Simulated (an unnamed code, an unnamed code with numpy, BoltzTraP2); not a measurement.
# Carriers in CdCl2, part 2 of 3

Wanted: the gap, valleys, effective masses and constant-relaxation-time transport of CdCl2.

unnamed code; DFT LDA, scalar-relativistic, plane waves, PAW.

So far, gap on the ground-state mesh (eV): step 2 (a first look on a coarse mesh) 3.27; step 3 (relaxing cell and atoms, k-mesh 8×8×4, smearing width 0.02 eV) 3.41; step 7 (k-mesh 8×8×4, smearing width 0.01 eV, other band count) 3.41.

### Step 8. Transport from the interpolated bands

Boltzmann transport with one relaxation time: doping only moves the chemical potential, and τ drops out of the Seebeck and Hall coefficients.

This step: DFT LDA, scalar-relativistic, plane waves, PAW (unnamed code with numpy post-processing).

Numbers from this step:

- hole density-of-states mass at 300 K: 17.9 m_e, all valleys
- electron density-of-states mass at 300 K: 0.325 m_e, all valleys; rough where light
- gap used: 3.413 eV

Rigid bands, constant relaxation time; rows that the mesh does not resolve are left out. Transport, by row:

```
T (K)  doping (cm^-3, + holes)  mu - E_VBM (eV)  S x (uV/K)  S y (uV/K)  S z (uV/K)  sigma/tau x (1/(Ω m s))  sigma/tau y (1/(Ω m s))  sigma/tau z (1/(Ω m s))  kappa_e/tau x (W/(m K s))  kappa_e/tau y (W/(m K s))  kappa_e/tau z (W/(m K s))  S² sigma/tau x (W/(m K² s))  S² sigma/tau y (W/(m K² s))  S² sigma/tau z (W/(m K² s))  R_H, B along z (cm³/C)  Lorenz number (1e-8 V²/K²)  conductivity mass (m_e)  minority/majority carriers  mean S with tau ~ 1/DOS (uV/K)
  300                 -1.00e21            4.252       -16.3       -16.3        -5.3                  5.13e19                  5.13e19                  4.01e19                    3.91e14                    3.91e14                    2.79e14                      1.35e10                      1.37e10                       1.12e9                -0.00632                        2.48                    0.593                    7.10e-72                             2.6
  300                  1.00e17           0.2546        1048        1048        1057                  1.45e15                  1.45e15                  1.89e15                     5.69e9                     5.69e9                     7.80e9                       1.59e9                       1.59e9                       2.11e9                    58.5                        1.34                     1.77                    4.00e-52                            1030
  300                  1.00e18           0.1951       849.8       849.8       858.2                  1.45e16                  1.45e16                  1.89e16                    5.69e10                    5.69e10                    7.80e10                      1.05e10                      1.05e10                      1.39e10                    5.85                        1.34                     1.77                    4.00e-54                           831.1
  300                  3.00e18           0.1667       755.1       755.1       763.6                  4.35e16                  4.35e16                  5.66e16                    1.71e11                    1.71e11                    2.34e11                      2.48e10                      2.48e10                      3.30e10                    1.95                        1.34                     1.77                    4.50e-55                           736.5
  300                  1.00e19           0.1355       651.4       651.4       659.8                  1.45e17                  1.45e17                  1.88e17                    5.69e11                    5.69e11                    7.80e11                      6.15e10                      6.15e10                      8.21e10                   0.585                        1.34                     1.77                    4.00e-56                           632.8
  300                  3.00e19           0.1071       556.8       556.8       565.2                  4.34e17                  4.34e17                  5.65e17                    1.71e12                    1.71e12                    2.34e12                      1.35e11                      1.35e11                      1.81e11                   0.195                        1.34                     1.77                    4.50e-57                           538.3
  300                  1.00e20           0.0757       453.2       453.2       461.6                  1.44e18                  1.44e18                  1.88e18                    5.69e12                    5.69e12                    7.80e12                      2.97e11                      2.97e11                      4.01e11                  0.0584                        1.34                     1.77                    4.00e-58                           435.2
  300                  3.00e20           0.0465         359         359       367.4                  4.30e18                  4.30e18                  5.62e18                    1.71e13                    1.70e13                    2.34e13                      5.55e11                      5.55e11                      7.58e11                  0.0194                        1.35                     1.78                    4.30e-59                           342.3
  300                  1.00e21           0.0126       256.7       256.7         265                  1.40e19                  1.40e19                  1.85e19                    5.68e13                    5.68e13                    7.83e13                      9.24e11                      9.24e11                      1.30e12                 0.00576                        1.37                     1.82                    3.50e-60                           244.2
  600                 -1.00e21            4.245         -24         -24       -18.8                  5.18e19                  5.18e19                  3.90e19                    7.54e14                    7.54e14                    5.54e14                      2.99e10                      3.00e10                      1.38e10                -0.00623                        2.41                    0.593                    1.10e-35                             6.9
  600                 -3.00e20            3.844       -48.4       -48.4       -45.6                  2.07e19                  2.07e19                  1.69e19                    2.88e14                    2.88e14                    2.34e14                      4.86e10                      4.86e10                      3.53e10                 -0.0208                        2.31                    0.435                    8.80e-32                           -18.1
  600                 -1.00e19             3.41      -247.4      -247.4      -245.6                  8.41e17                  8.41e17                  7.21e17                    9.55e12                    9.55e12                    8.09e12                      5.15e10                      5.15e10                      4.35e10                  -0.626                        1.88                    0.352                    1.20e-26                          -206.5
  600                 -3.00e18            3.339      -346.9      -346.9      -345.2                  2.54e17                  2.54e17                  2.18e17                    2.83e12                    2.83e12                    2.39e12                      3.06e10                      3.06e10                      2.60e10                   -2.09                        1.85                    0.349                    1.50e-25                          -302.8
  600                 -1.00e18            3.279      -440.4      -440.4      -438.7                  8.49e16                  8.49e16                  7.29e16                    9.39e11                    9.39e11                    7.94e11                      1.65e10                      1.65e10                      1.40e10                   -6.27                        1.83                    0.348                    1.50e-24                          -395.4
  600                 -1.00e17            3.159      -638.2      -638.2      -636.6                  8.50e15                  8.50e15                  7.30e15                    9.37e10                    9.37e10                    7.92e10                       3.46e9                       3.46e9                       2.96e9                   -62.7                        1.83                    0.348                    1.50e-22                          -592.9
  600                  1.00e17           0.5605        1102        1102        1108                  1.18e15                  1.18e15                  1.63e15                     7.63e9                     7.63e9                    1.05e10                       1.43e9                       1.43e9                       2.00e9                    55.9                        1.08                     2.13                    1.50e-22                               -
  600                  1.00e18           0.4414       903.6       903.6       909.8                  1.18e16                  1.18e16                  1.63e16                    7.63e10                    7.63e10                    1.05e11                       9.60e9                       9.60e9                      1.35e10                    5.59                        1.08                     2.13                    1.50e-24                             914
  600                  3.00e18           0.3846       808.9       808.9       815.1                  3.53e16                  3.53e16                  4.88e16                    2.29e11                    2.29e11                    3.16e11                      2.31e10                      2.31e10                      3.24e10                    1.86                        1.08                     2.13                    1.70e-25                           819.3
  600                  1.00e19           0.3224       705.2       705.2       711.4                  1.18e17                  1.18e17                  1.63e17                    7.63e11                    7.63e11                    1.05e12                      5.85e10                      5.84e10                      8.23e10                   0.559                        1.08                     2.13                    1.50e-26                           715.6
  600                  3.00e19           0.2655       610.5       610.5       616.7                  3.52e17                  3.52e17                  4.88e17                    2.29e12                    2.29e12                    3.16e12                      1.31e11                      1.31e11                      1.85e11                   0.186                        1.08                     2.13                    1.70e-27                           620.9
  600                  1.00e20            0.203       506.8       506.8       512.9                  1.17e18                  1.17e18                  1.62e18                    7.63e12                    7.63e12                    1.06e13                      3.01e11                      3.01e11                      4.27e11                  0.0558                        1.08                     2.13                    1.50e-28                           517.3
  600                  3.00e20           0.1454         412         412       418.2                  3.51e18                  3.51e18                  4.86e18                    2.29e13                    2.29e13                    3.17e13                      5.96e11                      5.96e11                      8.50e11                  0.0186                        1.09                     2.13                    1.60e-29                             423
  600                  1.00e21           0.0805       308.2       308.2       314.2                  1.16e19                  1.16e19                  1.61e19                    7.68e13                    7.68e13                    1.06e14                      1.10e12                      1.10e12                      1.59e12                 0.00554                        1.11                     2.16                    1.40e-30                           320.4
  900                 -1.00e21            4.231       -37.7       -37.8       -30.1                  5.10e19                  5.10e19                  3.80e19                    1.13e15                    1.13e15                    8.05e14                      7.27e10                      7.27e10                      3.44e10                -0.00627                        2.42                    0.604                    1.70e-23                             9.3
  900                 -3.00e20            3.832       -71.3       -71.3       -67.6                  2.03e19                  2.03e19                  1.65e19                    4.06e14                    4.06e14                    3.23e14                      1.03e11                      1.03e11                      7.56e10                 -0.0209                        2.21                    0.444                    9.60e-21                           -29.6
  900                 -1.00e20            3.607      -127.2      -127.2      -124.4                  7.56e18                  7.57e18                  6.33e18                    1.40e14                    1.40e14                    1.14e14                      1.22e11                      1.22e11                      9.80e10                 -0.0628                        2.04                    0.394                    5.20e-19                           -82.5
  900                 -3.00e19            3.453      -211.4      -211.4      -208.9                  2.39e18                  2.39e18                  2.02e18                    4.11e13                    4.11e13                    3.40e13                      1.07e11                      1.07e11                      8.81e10                  -0.209                         1.9                    0.373                    1.30e-17                          -167.5
  900                 -1.00e19            3.349      -299.6      -299.6      -297.1                  8.08e17                  8.08e17                  6.87e17                    1.35e13                    1.35e13                    1.12e13                      7.25e10                      7.26e10                      6.06e10                  -0.628                        1.84                    0.367                    1.50e-16                          -253.9
  900                 -3.00e18            3.249        -401        -401      -398.5                  2.44e17                  2.44e17                  2.07e17                    4.03e12                    4.03e12                    3.35e12                      3.92e10                      3.92e10                      3.29e10                   -2.09                        1.82                    0.365                    1.80e-15                          -354.2
  900                 -1.00e18            3.162      -494.9      -494.9      -492.5                  8.14e16                  8.14e16                  6.93e16                    1.34e12                    1.34e12                    1.11e12                      1.99e10                      1.99e10                      1.68e10                   -6.28                        1.82                    0.364                    1.60e-14                          -447.8
  900                 -1.00e17            2.982      -693.1      -693.1      -690.6                  8.15e15                  8.15e15                  6.94e15                    1.34e11                    1.34e11                    1.11e11                       3.91e9                       3.91e9                       3.31e9                   -62.8                        1.81                    0.364                    1.60e-12                          -645.8
  900                  1.00e17           0.8779        1127        1127        1130                  1.03e15                  1.03e15                  1.46e15                     9.25e9                     9.25e9                    1.23e10                       1.31e9                       1.31e9                       1.86e9                    55.3                       0.976                     2.41                    1.70e-12                               -
  900                  1.00e18           0.6994         929         929         932                  1.03e16                  1.03e16                  1.46e16                    9.25e10                    9.25e10                    1.23e11                       8.88e9                       8.88e9                      1.26e10                    5.53                       0.976                     2.41                    1.70e-14                           953.8
  900                  3.00e18           0.6141       834.3       834.3       837.3                  3.09e16                  3.09e16                  4.36e16                    2.77e11                    2.77e11                    3.70e11                      2.15e10                      2.15e10                      3.06e10                    1.84                       0.976                     2.41                    1.80e-15                           859.2
  900                  1.00e19           0.5207       730.6       730.6       733.6                  1.03e17                  1.03e17                  1.46e17                    9.25e11                    9.25e11                    1.23e12                      5.49e10                      5.49e10                      7.83e10                   0.553                       0.976                     2.41                    1.60e-16                           755.4
  900                  3.00e19           0.4355       635.9       635.9       638.9                  3.08e17                  3.08e17                  4.36e17                    2.77e12                    2.77e12                    3.71e12                      1.25e11                      1.25e11                      1.78e11                   0.184                       0.976                     2.41                    1.80e-17                           660.8
  900                  1.00e20           0.3418       532.1       532.1       535.1                  1.03e18                  1.03e18                  1.45e18                    9.25e12                    9.25e12                    1.24e13                      2.91e11                      2.91e11                      4.16e11                  0.0553                       0.978                     2.41                    1.60e-18                             557
  900                  3.00e20           0.2558       437.3       437.3       440.3                  3.08e18                  3.07e18                  4.35e18                    2.78e13                    2.78e13                    3.71e13                      5.88e11                      5.88e11                      8.44e11                  0.0184                       0.981                     2.42                    1.80e-19                           462.5
  900                  1.00e21           0.1596       333.3       333.3       336.1                  1.02e19                  1.02e19                  1.44e19                    9.32e13                    9.32e13                    1.24e14                      1.13e12                      1.13e12                      1.63e12                  0.0055                       0.995                     2.44                    1.60e-20                           359.2
```

Mean of the diagonal. Table of Seebeck coefficient by p-type doping:

```
p-type doping (cm^-3)  300 K (μV/K)  600 K (μV/K)  900 K (μV/K)
               1.0e17          1051          1104          1128
               1.0e18           853           906           930
               3.0e18           758           811           835
               1.0e19           654           707           732
               3.0e19           560           613           637
               1.0e20           456           509           533
               3.0e20           362           414           438
               1.0e21           259           310           334
```

The density of states has structure finer than the step of the table below, so its rows give means over 0.2 eV, whole bins alone (the curve runs from -1.5 to 4.9 eV). Peaks (eV: height): -0.10: 9.86.

The density of states by energy, zero at the valence-band maximum; means over each step:

```
energy (eV)  density of states (states/eV/cell)
       -1.4                                3.36
       -1.2                                2.72
       -1.0                                2.37
       -0.8                                2.98
       -0.6                                3.14
       -0.4                                4.05
       -0.2                                7.55
        0.0                                4.03
        0.2                                   0
        0.4                                   0
        0.6                                   0
        0.8                                   0
        1.0                                   0
        1.2                                   0
        1.4                                   0
        1.6                                   0
        1.8                                   0
        2.0                                   0
        2.2                                   0
        2.4                                   0
        2.6                                   0
        2.8                                   0
        3.0                                   0
        3.2                                   0
        3.4                             0.00700
        3.6                              0.0443
        3.8                              0.0753
        4.0                               0.107
        4.2                               0.155
        4.4                               0.228
        4.6                               0.788
        4.8                                2.01
```

Settings: bands on 10×10×6 points, 1642 star functions (5 a point), sums on 50×50×28; no shift of the gap.

The thermal density-of-states mass of electrons, 0.33 mₑ, agrees with 0.32 mₑ from the curvature and the valley count.

Measured cost of this study's runs, whether or not they are used above (unnamed code, LDA, CdCl2, 3 atoms, cutoff 420 eV), all on 2 threads of Arm Neoverse N1, shared host:

| run | k-mesh | dense mesh | runs | wall time |
| --- | --- | --- | --- | --- |
| SCF | 6×6×4 | – | 1 | 5.5 s |
| cell relaxation | 8×8×4 | – | 3 | 17 s to 1.7 min each |
| SCF | 8×8×4 | – | 1 | 37 s |
| SCF, dense-mesh levels and bands, from a saved state | 8×8×4 | 10×10×6 | 1 | 20 s |
| SCF and states at listed k-points, from a saved state | 8×8×4 | – | 1 | 14 s |

(Part 2 of 3 ends here.)

[Launcher and loader lines and one remark on files are left out of these logs.]

[Logs are printed without paths, hosts, clocks, repeated set-up lines and the standing remarks that a program may print on its own settings, such as how far it seeks lower states.]

[Hosts, paths, dates, database ids (printed as entryN), source tags and the programs' standing remarks are cut or masked in the printed files.]
